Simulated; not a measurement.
# The (111) face of bcc Ba (12-atom slab): surface electronic structure, part 2 of 3

Aim: the bands that angle-resolved photoemission would see on the (111) face of bcc Ba (12-atom slab), and the vacuum level. Spin–orbit coupling is left out of the bands unless a step names it.

DFT, PBEsol, plane-wave PAW, default files, scalar-relativistic.

So far, work function, upper face (eV): step 3 (relaxation) 2.40.

## 4. Layer-resolved bands, DOS and potential

This is the main run. States are solved along the surface zone's path and weighed by where they lie along the normal, since photoemission sees the top layers.

Input file input.yaml:

```yaml
crystal:
  lattice:
    - [7.0894525882, 0.0, 0.0]
    - [3.5447262941, 6.1396460403, 0.0]
    - [0.0, 0.0, 31.918412947]
  atoms:
    - { symbol: Ba, position: [0.0, 0.0, 0.743562709] }
    - { symbol: Ba, position: [0.3333333333, 0.3333333333, 0.6935840387] }
    - { symbol: Ba, position: [0.6666666667, 0.6666666667, 0.660675921] }
    - { symbol: Ba, position: [0.0, 0.0, 0.6129983982] }
    - { symbol: Ba, position: [0.3333333333, 0.3333333333, 0.568007538] }
    - { symbol: Ba, position: [0.6666666667, 0.6666666667, 0.522669179] }
    - { symbol: Ba, position: [0.0, 0.0, 0.477330821] }
    - { symbol: Ba, position: [0.3333333333, 0.3333333333, 0.431992462] }
    - { symbol: Ba, position: [0.6666666667, 0.6666666667, 0.3870016018] }
    - { symbol: Ba, position: [0.0, 0.0, 0.339324079] }
    - { symbol: Ba, position: [0.3333333333, 0.3333333333, 0.3064159613] }
    - { symbol: Ba, position: [0.6666666667, 0.6666666667, 0.256437291] }
kpoints:
  mp_grid: { grid: [6, 6, 1] }
scf:
  occupations: { method: fermi_dirac, width: 0.05 }
  n_extra_bands: 41
hamiltonian:
  xc: pbesol
  pseudopotentials: { kind: paw }
output:
  forces: true
  write_potential: true
  volumetric_format: []
  efg: { contact_densities: true }
  dos:
    projected: true
    de: 0.05
    e_range: [-30, 12]
    method: { smearing: { sigma: 0.15, scheme: gaussian } }
  eigenstates:
    kpoints:
      - [-0.33333333, 0.33333333, 0.0]
      - [-0.375, 0.3125, 0.0]
      - [-0.41666667, 0.29166667, 0.0]
      - [-0.45833333, 0.27083333, 0.0]
      - [0.5, 0.25, 0.0]
      - [0.45833333, 0.22916667, 0.0]
      # [... 30 more points ...]
      - [-0.375, 0.25, 0.0]
      - [-0.35416667, 0.29166667, 0.0]
    e_range: [-8.0, 4.0]
    unfold:
      supercell_matrix: [[1, 0, 0], [0, 1, 0], [0, 0, 1]]
      layers:
        axis: 3
        edges: [0.131118, 0.32287, 0.433566, 0.566434, 0.677129, 0.868881]
```

Started as:

```sh
$ dft run input.yaml --threads 4 --pin off --max-ram 12288MiB --backend cpu --events-out ev --progress --plain --runs-dir out
```

Numbers of over 12 decimals in the logs are rounded to 6 here.

The log of the run:

```text
[...]
Ba: output.efg is read without spin–orbit coupling, which moves field gradients at and beside such atoms by some per cent and up to a factor of two; PAW files take it under magnetization.noncollinear and magnetization.spin_orbit
[...]
Crystal: 12 atoms, lattice volume = 1389.304 Å³
Basis set: ecut = 420 eV, 27113 PW (Γ), exchange–correlation on 96×96×432 points (8 copies of the dense FFT grid, shifted against one another)
Bands: 101, of which v1, the nominal top of the filled ones, is band 60 counted from 1 (59 counted from 0)
Symmetry: 12 space group operations
[...]
k-points: 7 of 36
[...]
SCF iter   1: F=—  HF=-70348.899147 eV  |F-HF|=—  |Δ(HF+E_count)|=         —  Δρ=1.38e-3  dr2=3.90e-1  ethr=1.77e-3  ⟨swp⟩=12.6  Hψ=5445  notcnv=0  defer=51
[...]
SCF iter   8: F=-70348.892388 eV  HF=-70348.892388 eV  |F-HF|=5.68e-9  |Δ(HF+E_count)|=   1.47e-8  Δρ=5.50e-7  dr2=2.44e-8  ethr=8.33e-11  ⟨swp⟩=27.3  Hψ=6772  notcnv=0
SCF 1 converged in 8 iterations: F = -70348.892388 eV  dr2 = 2.44e-8
[...]
SCF converged after 8 iterations
Free energy (F): -70348.892388 eV
[...]
Internal energy: -70348.756489 eV  (E = F + TS)
E sigma→0 (E₀):  -70348.824438 eV
Entropy (-TS):   -0.135899 eV (-11.325 meV/atom)
Fermi energy:    2.092595 eV
[...]
--- Forces (eV/Å), atoms counted from 1 ---
  atom   1  Ba    -0.00000000    -0.00000000    -0.00477188
  atom   2  Ba     0.00000000    -0.00000000     0.00272830
  atom   3  Ba     0.00000000     0.00000000    -0.00121776
  atom   4  Ba     0.00000000     0.00000000     0.00691060
  atom   5  Ba    -0.00000000    -0.00000000    -0.22296395
  atom   6  Ba    -0.00000000    -0.00000000     0.00302877
  atom   7  Ba     0.00000000     0.00000000    -0.00302877
  atom   8  Ba     0.00000000     0.00000000     0.22296395
  atom   9  Ba    -0.00000000    -0.00000000    -0.00691060
  atom  10  Ba    -0.00000000    -0.00000000     0.00121776
  atom  11  Ba     0.00000000     0.00000000    -0.00272830
  atom  12  Ba     0.00000000     0.00000000     0.00477188
  max |Σ_I F_I| component: 8.67e-18 eV/Å
--- PAW observables at the nuclei: V_zz in 10²¹ V/m², potentials from the cell's mean, atoms counted from 1 ---
  atom   1  Ba V_zz =    +2.334521   η = 0.0000   by run symmetry: allowed
            electrostatic potential = -9613.341376 V   contact ρ = 2062701.091719 e/Å³
  atom   2  Ba V_zz =    +3.802865   η = 0.0000   by run symmetry: allowed
            electrostatic potential = -9614.056934 V   contact ρ = 2062690.908600 e/Å³
  atom   3  Ba V_zz =    -0.028297   η = 0.0000   by run symmetry: allowed
            electrostatic potential = -9614.207434 V   contact ρ = 2062687.093974 e/Å³
  atom   4  Ba V_zz =    +0.176006   η = 0.0000   by run symmetry: allowed
            electrostatic potential = -9614.362814 V   contact ρ = 2062687.940532 e/Å³
  atom   5  Ba V_zz =    +1.263147   η = 0.0000   by run symmetry: allowed
            electrostatic potential = -9614.243726 V   contact ρ = 2062689.287687 e/Å³
  atom   6  Ba V_zz =    +0.317980   η = 0.0000   by run symmetry: allowed
            electrostatic potential = -9614.187395 V   contact ρ = 2062688.659807 e/Å³
  atom   7  Ba V_zz =    +0.317980   η = 0.0000   by run symmetry: allowed
            electrostatic potential = -9614.187395 V   contact ρ = 2062688.659807 e/Å³
  atom   8  Ba V_zz =    +1.263147   η = 0.0000   by run symmetry: allowed
            electrostatic potential = -9614.243726 V   contact ρ = 2062689.287687 e/Å³
  atom   9  Ba V_zz =    +0.176006   η = 0.0000   by run symmetry: allowed
            electrostatic potential = -9614.362814 V   contact ρ = 2062687.940532 e/Å³
  atom  10  Ba V_zz =    -0.028297   η = 0.0000   by run symmetry: allowed
            electrostatic potential = -9614.207434 V   contact ρ = 2062687.093974 e/Å³
  atom  11  Ba V_zz =    +3.802865   η = 0.0000   by run symmetry: allowed
            electrostatic potential = -9614.056934 V   contact ρ = 2062690.908600 e/Å³
  atom  12  Ba V_zz =    +2.334521   η = 0.0000   by run symmetry: allowed
            electrostatic potential = -9613.341376 V   contact ρ = 2062701.091719 e/Å³
--- Band table (eV; the first three rows and the last of 7) ---
  k-point 0: bands = [... 56 lower, 1.8440, 2.1890, 2.1890, 2.1937, 2.3410, 2.3456, 2.4357, 2.4357, ... 37 higher]
  k-point 1: bands = [... 56 lower, 1.8772, 1.9352, 1.9679, 2.0475, 2.1428, 2.2621, 2.3414, 2.4212, ... 37 higher]
  k-point 2: bands = [... 56 lower, 1.7008, 1.8433, 1.9171, 1.9850, 2.1695, 2.1874, 2.2574, 2.4455, ... 37 higher]
  k-point 6: bands = [... 56 lower, 1.5647, 1.6574, 1.6574, 1.6683, 2.2488, 2.2488, 2.5265, 2.5638, ... 37 higher]
```

It took 2.9 min on 4 threads of Arm Neoverse V1, shared host; peak memory 5.1 GiB.

This step gave:

```yaml
zero_of_energy: Fermi level
share_of_occupied_states_in_no_projected_shell: 0.0605 of the occupied states in the window
dos_at_the_fermi_level: 17.48 states/eV/cell
```

A(k,E), total over k along the path and E. Zero: Fermi level.

Values in eV⁻¹, 12 rows by 16 columns, each cell a mean:
```
 9.8  9.6 10.1 11.1 11.4  9.9  8.8  9.1 10.5 10.9  9.8  8.6  8.0  8.1  9.1  9.7
12.7 12.8 12.9 12.0 10.5  9.2  8.4  8.6  9.7 11.3 12.7 12.7 12.4 12.5 12.7 12.7
17.3 16.8 15.4 14.8 15.4 16.7 17.8 17.4 16.1 15.0 14.8 16.1 17.1 17.1 17.2 17.3
 8.4  8.7  9.9 10.7 10.6  9.9  9.2  9.5 10.3 10.7 10.2  8.5  7.6  7.7  8.1  8.3
 6.5  6.0  4.5  3.2  2.6  2.3  2.3  2.3  2.4  2.9  3.7  5.7  6.8  6.8  6.6  6.5
 0.7  1.0  1.8  2.3  2.4  2.3  2.2  2.2  2.3  2.4  2.1  1.4  0.9  0.8  0.7  0.7
 0.3  0.3  0.3  0.4  0.7  1.0  1.2  1.2  0.9  0.5  0.3  0.3  0.3  0.3  0.3  0.3
 0.1  0.1  0.1  0.2  0.2  0.2  0.2  0.2  0.2  0.2  0.2  0.1  0.1  0.1  0.1  0.1
 0.1  0.1  0.1  0.1  0.1  0.1  0.1  0.1  0.1  0.1  0.1  0.1  0.1  0.1  0.1  0.1
 0.1  0.1  0.1  0.1  0.1  0.1  0.1  0.1  0.1  0.1  0.1  0.1  0.1  0.1  0.1  0.1
 0.1  0.1  0.1  0.1  0.1  0.1  0.1  0.1  0.1  0.1  0.1  0.1  0.1  0.1  0.1  0.1
 0.0  0.0  0.0  0.0  0.0  0.0  0.0  0.0  0.0  0.0  0.0  0.0  0.0  0.0  0.0  0.0
```
Columns: k along the path (Å⁻¹) from 0 to 1.40; rows upwards: E (eV) from -7.7 to 2.76.

A(k,E), top over k along the path and E. Zero: Fermi level.

Ten even steps from '0' (0.01 eV⁻¹) to '9' (3.89 eV⁻¹), each cell a mean:
```
555444445443333444443333334455
444555677788888877766655555444
988877766544444556777777778889
889998776655555667788888999988
998888888999999988778888888899
555556666666776666666666655555
444444444444334444444333333444
444332211111111111223333444444
111111111110100111111122222111
000011111111111111111000000000
000000001111111110000000000000
000000000000000000000000000000
000000000000000000000000000000
000000000000000000000000000000
000000000000000000000000000000
000000000000000000000000000000
000000000000000000000000000000
000000000000000000000000000000
000000000000000000000000000000
000000000000000000000000000000
000000000000000000000000000000
000000000000000000000000000000
```
Columns: k along the path (Å⁻¹) from 0 to 1.40; rows upwards: E (eV) from -7.7 to 2.76.

A(k,E), middle over k along the path and E. Zero: Fermi level.

Ten even steps from '0' (0.01 eV⁻¹) to '9' (4.63 eV⁻¹), each cell a mean:
```
555555555421112344443332234455
333333443332222334433333333333
333334333333333333444333333333
999887655444444455677777788999
999998888999999988888899999999
223334445677877655444555543322
444445666544444566654332233344
444443221111111111234444444444
332111111000000011111223333333
000111001111111111011110000000
000000111000000011110000000000
000000000011111000000000000000
000000000000000000000000000000
000000000000000000000000000000
000000000000000000000000000000
000000000000000000000000000000
000000000000000000000000000000
000000000000000000000000000000
000000000000000000000000000000
000000000000000000000000000000
000000000000000000000000000000
000000000000000000000000000000
```
Columns: k along the path (Å⁻¹) from 0 to 1.40; rows upwards: E (eV) from -7.7 to 2.76.

Peaks of A(k,E) at the labelled points: for each region the eleven nearest the zero at most, each over 6 % of that point's highest, and the highest may be left out; weight and spread sum the levels within three half widths or 0.3 eV, so near peaks share levels. Peaks of the spectral function, the first 40 of 62 rows:

```tsv
point	weight on	E (eV)	A (1/eV)	weight near the peak	rms spread of levels (eV)
K	total	-1.12	8.892	6	0.143
K	total	-0.84	10.2	12	0.277
K	total	-0.5	13.33	9	0.179
K	total	0.92	26.39	21	0.204
K	total	1.62	14.81	6	0.047
K	total	2.46	12.74	10	0.2
K	top	-0.84	1.864	1.985	0.246
K	top	-0.48	2.564	1.726	0.181
K	top	0.18	2.367	1.673	0.159
K	top	0.5	3.265	3.92	0.283
K	top	0.9	5.05	3.544	0.2
K	top	1.62	4.824	2.209	0.047
K	top	2.12	1.863	2.085	0.346
K	top	2.46	2.44	1.832	0.201
K	middle	-1.14	2.693	1.304	0.105
K	middle	-0.52	3.472	1.861	0.122
K	middle	0.68	5.312	4.222	0.176
K	middle	0.94	5.867	5.513	0.215
K	middle	2.46	2.611	2.284	0.207
K	middle	2.64	2.558	1.857	0.145
Γ	total	-2.62	2.743	2	0.171
Γ	total	-2.3	2.889	2	0.171
Γ	total	-1.74	2.819	1	0
Γ	total	-1	3.396	1	0
Γ	total	-0.28	10.26	8	0.231
Γ	total	0.56	23.16	19	0.222
Γ	total	1.48	8.27	6	0.274
Γ	total	2.08	14.12	10	0.201
Γ	top	-2.3	0.595	0.309	0.153
Γ	top	-1.74	0.691	0.263	0
Γ	top	-1.02	0.715	0.232	0
Γ	top	-0.26	1.846	1.42	0.216
Γ	top	0.6	4.534	3.916	0.236
Γ	top	0.88	3.287	3.191	0.198
Γ	top	1.48	1.71	1.145	0.296
Γ	top	2.1	4.569	2.582	0.148
Γ	middle	-2.64	0.861	0.415	0.109
Γ	middle	-1.74	0.823	0.324	0
Γ	middle	-1	0.666	0.167	0
Γ	middle	-0.44	2.291	1.038	0.079
```

The DOS has structure finer than the step of the table below, so its rows give means over 2 eV, whole bins alone (the curve runs from -30.0 to 2.52 eV). Peaks (eV: height): total -28.8: 50.6, -14.8: 40.2, -13.9: 107, 0.9: 45.6; Ba 5d* 0.9: 44.2; Ba 6s -0.5: 13.8; Ba 6p -1.0: 0.277; Ba 5p -14.8: 40.0, -13.9: 107.

* holds the states left over by the projection beside any projected weight of its own. The DOS by E, zero at the Fermi level; means over each step; values in states/eV/cell:

```tsv
E (eV)	total	Ba 5d*	Ba 6s	Ba 6p	Ba 5p	Ba 5s
-28	8.64	0	0.113	0	5.6e-4	8.53
-26	0	0	0	0	0	0
-24	0	0	0	0	0	0
-22	0	0	0	0	0	0
-20	0	0	0	0	0	0
-18	0	0	0	0	0	0
-16	0.426	0	0.00182	0	0.424	0
-14	35.6	0	0.219	0	35.3	0
-12	0	0	0	0	0	0
-10	0	0	0	0	0	0
-8	0	0	0	0	0	0
-6	0	0	0	0	0	0
-4	0	0	3.8e-5	0	0	0
-2	3.18	0.134	2.96	0.0858	0	0
0	25.3	19.0	6.16	0.115	0	0
```

Sums over each group's atoms; a table of it gives point samples, which can step over narrow peaks. DOS of the group against E, zero at the Fermi level; 7 of 20 lines; values in states/eV:

```tsv
E (eV)	other layers: Ba 6s	middle: Ba 6s	layer 1: Ba 6s	layer 2: Ba 6s	layer 3: Ba 6s	other layers: Ba 6p	middle: Ba 6p
-16	0	0	0	0	0	0	0
-14	0.369	0.157	0.0278	0.0449	0.0464	0	0
-12	0	0	0	0	0	0	0
-10	0	0	0	0	0	0	0
-8	0	0	0	0	0	0	0
-6	0	0	0	0	0	0	0
-4	0	0	0	0	0	0	0
-2	1.59	0.374	0.151	0.242	0.261	0.0390	0.0134
0	2.71	0.868	0.321	0.464	0.419	0.0324	0.0106
2	0.386	0.0716	0.0557	0.0538	0.0711	0.00554	0.00144
```

Simulated valence spectra by photon energy, shown to 13 eV, since a deeper line would dwarf them at some energies; the 100 % can be that line's tail at the edge; this run's widths, added to any smearing of the DOS itself: Gaussian 0.3 eV, Lorentzian 0.1 eV plus 0.03 an eV of depth. Table of intensity by binding energy, zero at the Fermi level; values in % of the maximum within 13 eV:

```tsv
binding energy (eV)	21.2 eV	60 eV	1486.7 eV	5950 eV	9251.7 eV
-1.0	0.843	1.15	1.25	1.07	1.15
-0.5	2.74	3.04	2.60	1.87	1.99
0.0	60.1	57.2	39.5	20.5	20.3
0.5	69.4	78.7	59.2	43.7	49.5
1.0	16.5	27.2	25.5	27.1	33.4
1.5	3.65	10.6	11.7	14.6	18.4
2.0	1.28	5.37	6.73	8.79	11.1
2.5	0.535	2.29	3.43	4.37	5.39
3.0	0.242	0.907	1.53	1.66	1.86
3.5	0.157	0.729	1.35	1.40	1.51
4.0	0.114	0.697	1.38	1.42	1.50
4.5	0.0866	0.706	1.47	1.50	1.58
5.0	0.0683	0.739	1.58	1.62	1.69
5.5	0.0553	0.791	1.74	1.77	1.84
6.0	0.0457	0.862	1.92	1.96	2.03
6.5	0.0384	0.952	2.16	2.19	2.26
7.0	0.0327	1.07	2.44	2.48	2.55
7.5	0.0282	1.21	2.80	2.83	2.90
8.0	0.0246	1.39	3.24	3.27	3.35
8.5	0.0216	1.62	3.82	3.84	3.92
9.0	0.0192	1.92	4.57	4.59	4.67
9.5	0.0171	2.32	5.58	5.59	5.67
10.0	0.0154	2.86	6.98	6.99	7.07
10.5	0.0139	3.65	9.02	9.01	9.09
11.0	0.0126	4.82	12.1	12.1	12.2
11.5	-	6.70	17.3	17.3	17.3
12.0	-	10.0	26.9	26.8	26.8
12.5	-	17.0	47.9	47.7	47.8
```

Maxima picked by a test of local sharpness, so broad peaks and shoulders can be missing; peaks within 0.45 eV of a curve's cut are left out. Valence peaks, by row:

```tsv
photon energy (eV)	binding energy (eV)	height (% of the maximum within 13 eV)	main shell	its share (%)
21.2	0.25	100	Ba 5d*	98.89
60	29.05	79.65	Ba 5s	99.44
60	14.75	326.3	Ba 5p	99.89
60	14.1	308.2	Ba 5p	99.81
60	0.25	100	Ba 5d*	84.24
1487	28.85	260.5	Ba 5s	99.67
1487	14	935.3	Ba 5p	99.89
1487	0.3	70.69	Ba 5d*	71.94
5950	28.85	384.9	Ba 5s	99.75
5950	14	934.8	Ba 5p	99.84
5950	0.4	44.78	Ba 6s	69.05
9252	28.85	500.6	Ba 5s	99.78
9252	14	933.7	Ba 5p	99.8
9252	0.45	49.82	Ba 6s	83.22
```

From the Fermi level. Table of planar mean, electrostatic potential by z:

```tsv
z (Å)	planar mean, electrostatic potential (eV)
0	2.40
1	2.40
2	2.40
3	2.40
4	2.39
5	2.35
6	2.15
7	1.11
8	-2.33
9	-2.63
10	-4.08
11	-3.19
12	-2.58
13	-2.83
14	-2.85
15	-2.82
16	-2.84
17	-2.81
18	-2.87
19	-2.80
20	-2.56
21	-3.35
22	-3.92
23	-2.61
24	-2.14
25	1.29
26	2.18
27	2.36
28	2.39
29	2.40
30	2.40
31	2.40
```

Window up to 2.5 eV. Shell moments, by row:

```tsv
element	shell	occupied states an atom	centre of occupied part (eV)	rms width of occupied part (eV)	centre up to the window's top (eV)	rms width up to the window's top (eV)
Ba	5s	1.975	-28.96	0.3536	-28.96	0.3536
Ba	6s	1.431	-1.728	4.177	-1.311	3.969
Ba	5p	5.961	-14.12	0.3729	-14.12	0.3729
Ba	6p	0.0303	-1.027	0.5508	-0.7404	0.8914
Ba	5d*	0.6053	-0.3636	0.2929	1.062	0.8161
```

The broadened DOS, unweighted empty DOS by E, zero at the Fermi level; read off at these points:

```tsv
E (eV)	broadened DOS, unweighted empty DOS (states/eV/cell)
-0.93	1.5e-4
-0.82	0.00110
-0.72	0.00671
-0.62	0.0333
-0.53	0.135
-0.42	0.451
-0.33	1.25
-0.23	2.89
-0.12	5.65
-0.03	9.52
0.07	14.1
0.17	18.9
0.28	23.6
0.38	28.1
0.47	32.2
0.57	35.8
0.68	38.6
0.78	40.3
0.88	40.4
0.97	38.8
1.07	35.9
1.18	32.1
1.27	28.5
1.38	25.6
1.48	23.7
1.57	22.6
1.68	22.0
1.77	21.5
1.88	21.1
1.98	20.8
```

The spectra weight each projected shell by its atomic cross section (Dirac–Hartree–Slater) and angular factor, for linear light with the analyser at 0° from the polarisation. Broadening, on top of any smearing of the DOS itself: a Gaussian of 0.3 eV and a Lorentzian of 0.1 eV plus 0.03 times the binding energy (full widths), Fermi edge at 20 K. Each atom is damped by exp[−depth/(λ cos θ)], θ = 60° from the normal, λ from the universal curve. Curves are cut 10 eV under the photon energy, above any shell that the free atom's threshold puts out of reach, or at the lower edge of the window: 11.2 eV at 21.2 eV, 30 eV at 60 eV, 30 eV at 1486.7 eV, 30 eV at 5950 eV and 30 eV at 9251.7 eV. A star in tables and legends marks shells that hold the states left over by the projection (6.0 % of the filled ones), a stand-in for orbitals that the files don't project on. Dipole terms alone, which is rough above 3 keV; no background, satellites or final-state effects.

How the area divides among the shells (%):

```tsv
shell	21.2 eV	60 eV	1486.7 eV	5950 eV	9251.7 eV
Ba 5s	0.0	17.6	23.1	31.2	37.0
Ba 6s	2.4	3.3	1.8	2.4	2.9
Ba 5p	0.0	71.4	72.8	65.7	59.7
Ba 5d*	97.3	7.7	2.2	0.6	0.3
```

Cross sections used, in Mb an electron:

```tsv
shell	21.2 eV	60 eV	1486.7 eV	5950 eV	9251.7 eV
Ba 5s	-	0.072	0.0014	1.1e-4	4.4e-5
Ba 6s	0.019	0.014	1.3e-4	9.7e-6	3.9e-6
Ba 5p	-	0.13	0.0014	7.3e-5	2.4e-5
Ba 5d*	2.4	0.075	4.6e-4	8.2e-6	1.8e-6
```

Regions along c: top from 21.6 to 27.7 Å, middle from 13.8 to 18.1 Å.

States with weight above 0.08 nearest the zero at K of the zone, within the window kept, -2.6 to 2.8 eV (levels that the program groups as degenerate share a row):

```tsv
E (eV)	weight, total	weight, top	weight, middle
-0.55	2.00	0.28	0.86
-0.53	1.00	0.26	0.24
-0.43	2.00	0.47	0.23
-0.42	1.00	0.12	0.33
0.16	2.00	0.69	0.06
0.43	1.00	0.37	0.10
0.47	1.00	0.40	0.04
0.55	2.00	0.21	0.60
0.66	2.00	0.26	0.97
0.68	1.00	0.09	0.37
```

States with weight above 0.08 nearest the zero at Γ of the zone, within the window kept, -2.6 to 2.8 eV (levels that the program groups as degenerate share a row):

```tsv
E (eV)	weight, total	weight, top	weight, middle
-0.47	2.00	0.15	0.73
-0.33	1.00	0.23	0.18
-0.25	2.00	0.38	0.12
0.10	2.00	0.43	0.59
0.10	1.00	0.23	0.10
0.25	1.00	0.09	0.34
0.25	1.00	0.11	0.48
0.34	2.00	0.36	0.16
0.39	1.00	0.17	0.17
0.44	2.00	0.37	0.41
```

The largest force component on a free atom is 0.007 eV/Å, so the atoms are at rest for these settings too. At the Fermi level the DOS is 17.48 states/eV a cell.

(Continued in part 3 of 3.)

[Logs are printed without paths, hosts, clocks, repeated set-up lines and the standing remarks that a program may print on its own settings, such as how far it seeks lower states.]

[Hosts, paths, dates, database ids (printed as entryN), source tags and the programs' standing remarks are cut or masked in the printed files.]

[Maps of the electrostatic potential energy from the program leave out the sawtooth potential of an applied field or a dipole correction, so their vacuum need not be flat; work functions include it.]
